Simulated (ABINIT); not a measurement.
Related calculations, starting from AlP (F-43m).

```xyz
2
Lattice="0.0000 2.7365 2.7365 2.7365 0.0000 2.7365 2.7365 2.7365 0.0000" Properties=species:S:1:pos:R:3 pbc="T T T"
Al    0.0000    0.0000    0.0000
P     4.1047    4.1047    4.1047
```

The cell and positions are those that the Materials Project relaxed with its own functionals (PBE, PBE+U or r2SCAN), kept fixed.

One G0W0 run on LDA (6×6×6 mesh, 228 bands, screening to 244.9 eV, Godby-Needs plasmon pole) corrected all points of the mesh. The rows give the highest filled level at some of them and its correction, each set counted from its own valence top. Program: ABINIT 10.8.3.

| k point | LDA level (eV) | correction (eV) |
| --- | --- | --- |
| (-0.333, 0.500, 0.167) | -2.68 | 0.011 |
| (0.333, 0.333, 0.000) | -1.731 | -0.029 |
| (-0.333, 0.333, 0.000) | -1.47 | -0.027 |
| (-0.333, 0.167, 0.000) | -0.8244 | -0.019 |
| (0.333, 0.000, 0.000) | -0.6152 | -0.016 |
| (0.167, 0.000, 0.000) | -0.2435 | -0.002 |

Q: Fit the values against the LDA level by a straight line and predict the withheld point, (-0.333, 0.333, 0.167) (LDA level = -1.991). How good is the prediction?

Least squares: the means are x = -1.261 and y = -0.013 eV; Σ(x − x̄)(y − ȳ) = -0.01645 and Σ(x − x̄)² = 3.922, so the slope is -0.004195.

correction: -0.019 −0.00420 x eV, with an r.m.s. residual of 0.014 eV. It predicts -0.010 eV; the run gave 0.005 eV, a miss of +0.015 eV, 37 % of the range of the series. The form is too simple for this series.

A rigid shift has slope zero. Here the highest filled band is squeezed by 0.4 %, and over these points the correction spans 0.04 eV.

Limits: not at the basis limit.

Measured cost of this study's runs, whether or not they are used above (ABINIT, LDA, AlP, 2 atoms, k-mesh 6×6×6, cutoff 18 Ha), all on 4 MPI ranks of Arm Neoverse V1, shared host:

| run | bands | screening cutoff | frequencies | wall time |
| --- | --- | --- | --- | --- |
| SCF | – | – | – | 3.3 s |
| states at fixed density | 236 | – | – | 7.6 s |
| screening | 228 | 9 Ha | plasmon pole | 2.6 min |
| G0W0 self-energy | 228 | 9 Ha | plasmon pole | 51 min |

Each time is that of one step. Some steps read the files of earlier runs, which need not all be listed here.

[Paths, hosts, dates, memory and timing lines, banners, echoed tables and standing remarks are left out of the program output.]

[Logs are printed without paths, hosts, clocks, repeated set-up lines and the standing remarks that a program may print on its own settings, such as how far it seeks lower states.]

[Runs of the session that timed out or met a known fault of the program may be left out.]

[Hosts, paths, dates, database ids (printed as entryN), source tags and the programs' standing remarks are cut or masked in the printed files.]

[G0W0 gaps are taken among the corrected bands and points alone; a level outside them can change the order at an edge.]

[Where the unnamed code stands beside ABINIT at settings called matched, ABINIT's density can come from a denser mesh and the files from another edition; pairs whose starting gaps differed by over 0.03 eV were left out, so agreement reads better than it is.]
